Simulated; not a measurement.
# Irreducible k-points of a 10×10×10 mesh for tetragonal WSi₂

## Problem

Tungsten disilicide in its body-centred tetragonal phase (space group I4/mmm) is a metal, so a calculation of its electronic structure must sample the Brillouin zone densely enough to resolve a Fermi surface. The time for a ground-state run is nearly proportional to the number of k-points at which the equations are solved. Symmetry reduces that number, and it is useful to know by how much before the run is started.

The mesh is centred on Γ and divides each reciprocal vector of the primitive, three-atom cell into equal parts. The crystal is taken as non-magnetic.

| quantity | symbol | value | unit | origin |
| --- | --- | --- | --- | --- |
| divisions along reciprocal vector 1 | n_1 | 10 | – | setting of the run |
| divisions along reciprocal vector 2 | n_2 | 10 | – | setting of the run |
| divisions along reciprocal vector 3 | n_3 | 10 | – | setting of the run |
| order of the point group | ∣P∣ | 16 | – | from the space group |
| order of the group acting on k (point group with k → −k added) | ∣G∣ | 16 | – | from the space group |
| mesh points with k ≡ −k | F(I) | 8 | – | 2 for each even division and 1 for each odd one, multiplied |

(a) Which operations relate k-points of equal energy, and what does a simple division by their number give? Is this an upper or a lower bound?

(b) Find how many mesh points each operation leaves in place, and from this the exact number of inequivalent points.

(c) How much work is saved, and how much of the saving would remain if time reversal were the only symmetry?

## Symmetry of the bands and the rough division

For every point operation R of the crystal, and by time reversal, the band energies obey

Eₙ(Rk) = Eₙ(k),  Eₙ(−k) = Eₙ(k).

Fractional translations do not act on k, so screw axes and glide planes count as plain rotations and mirrors. The group G acting on k is therefore the point group with inversion added. Here the point group already contains inversion, time reversal adds nothing, and |G| = ∣P∣ = 16.

The mesh holds

N = n₁n₂n₃ = 10 × 10 × 10 = 1000 points.

A general point has |G| distinct images. If every point were general, the count would be

N/|G| = 1000/16 = 62.5.

No point has more than |G| images, so this is a lower bound. That it is not a whole number already shows that some points have fewer.

## Points that an operation leaves in place

Two k-points that differ by a reciprocal-lattice vector are the same point. To count with this rule, take the primitive vectors

a₁ = (−a/2, a/2, c/2),  a₂ = (a/2, −a/2, c/2),  a₃ = (a/2, a/2, −c/2)

and label each mesh point by three integers, defined modulo 10:

k·aᵢ = 2πmᵢ/10.

An operation leaves k in place when replacing each aᵢ by its image changes no mᵢ, modulo 10. One example of each kind shows the procedure.

- **Mirror z → −z.** It sends a₁ to −a₂, a₂ to −a₁ and a₃ to a₁ + a₂ + a₃. The only condition is m₁ + m₂ ≡ 0, which leaves two free integers and 100 points.
- **Twofold rotation about z.** The conditions are m₁ ≡ m₂ and 2(m₁ + m₃) ≡ 0. The sum m₁ + m₃ may be 0 or 5, which gives 2 × 10 = 20 points.
- **Fourfold rotation about z.** The conditions are m₁ ≡ m₂ ≡ −m₃, which gives 10 points.
- **Inversion.** Each 2mᵢ ≡ 0, so each mᵢ is 0 or 5, which gives 2 × 2 × 2 = 8 points.
- **Fourfold rotoinversion.** All three mᵢ equal one m with 4m ≡ 0, so m is 0 or 5, which gives 2 points.

The twofold case shows why reciprocal vectors matter. Besides the axis through Γ, the rotation preserves the parallel line at k_x = k_y = π/a, whose points it shifts by a reciprocal-lattice vector. A quarter turn shifts that line by (2π/a, 0, 0), which is not a reciprocal-lattice vector of the body-centred crystal, so only the axis through Γ survives.

The same procedure for the remaining operations completes the table.

operations of G on this mesh, gathered by kind and by the number of mesh points that each leaves in place (from the rotation matrices in the basis of the cell: F counts the solutions of (Rᵀ − 1)k = integer vector on the mesh):

| kind of operation | number of operations | fixed points F of each | product |
| --- | --- | --- | --- |
| identity | 1 | 1000 | 1000 |
| mirror | 5 | 100 | 500 |
| twofold rotation | 5 | 20 | 100 |
| fourfold rotation | 2 | 10 | 20 |
| inversion | 1 | 8 | 8 |
| fourfold rotoinversion | 2 | 2 | 4 |

## The exact count

Count all pairs of an operation and a mesh point that it leaves in place. For a set of equivalent points, the size of the set times the number of operations that fix any one member is |G|. Each set thus contributes |G| pairs, whatever its size, and Burnside's lemma follows:

N_irr = (1/|G|) Σ_R F(R).

Adding the last column of the table gives

Σ_R F(R) = 1000 + 500 + 100 + 20 + 8 + 4 = 1632,

N_irr = 1632/16 = 102.

The identity alone reproduces the rough division. Of the remaining 632 pairs, 500 come from the mirrors. With n divisions along each vector, the five mirrors add 5n² pairs to the n³ of the identity, a relative excess of 5/n. This is one half at n = 10 and fades only slowly as the mesh is refined.

## The saving, and what lower symmetry would cost

Against the full mesh the number of points falls by the factor

N/N_irr = 1000/102 = 9.80,

which is the following share of the ideal factor |G|:

η = 9.80/16 = 0.61.

If only time reversal remained, G would hold the identity and k → −k, and the lemma would give

N_TR = (N + F(I))/2 = (1000 + 8)/2 = 504.

The saving would then be only a factor of about 2, instead of nearly 10. An atom displaced in a general direction leads to this case. A displacement of the tungsten atom along c does not: it removes the inversion centre, but time reversal restores k → −k and the count stays as it was. The full mesh is needed only when no symmetry at all relates k to −k, as can happen with some magnetic orders.

| step | symbol | value | unit |
| --- | --- | --- | --- |
| points in the mesh | N | 1000 | – |
| rough estimate | N/∣G∣ | 62.5 | – |
| sum of the products | Σ_R F(R) | 1632 | – |
| irreducible k-points | N_irr | 102 | – |
| saving against the full mesh | N/N_irr | 9.80 | – |
| share of the ideal saving that is reached | η | 0.61 | – |
| count with time reversal alone | N_TR | 504 | – |

## What the agreement says about WSi₂

The reference is the number of points to which a plane-wave density-functional program reduced the same mesh. The starting structure for that run came from the Crystallography Open Database.

| quantity | model | reference value | unit | model less reference |
| --- | --- | --- | --- | --- |
| irreducible k-points, against the number that the program reduced the mesh to | 102 | 102 (a) | – | 0 |
| rough estimate, against the same number | 62.5 | 102 (a) | – | −39.5 (−39 %) |

(a) Full calculation: unnamed code, DFT, PBE, plane-wave PAW, default files, scalar-relativistic, ground state.

The exact count agrees, as it must if the program recognised the full symmetry. The rough division falls short by 39 %, entirely because it treats points on mirror planes, axes and other special positions as general ones.

The agreement does test the structure as it was entered. The mean size of a set of equivalent points, 9.80, exceeds 8, so some sets must have all 16 members. Any loss of symmetry in G would have split those sets and raised the count.

It says nothing about the bands or the Fermi surface of WSi₂, since no energy enters. Nor does it test the assumption of a non-magnetic crystal: with an inversion centre present, the count is the same whether or not time reversal is used.

Measured cost: 1.3 s on 4 threads of Intel Xeon 6975P-C (Granite Rapids), shared host (SCF and bands, PBE, Si2W, 3 atoms, k-mesh 10×10×10, cutoff 420 eV).
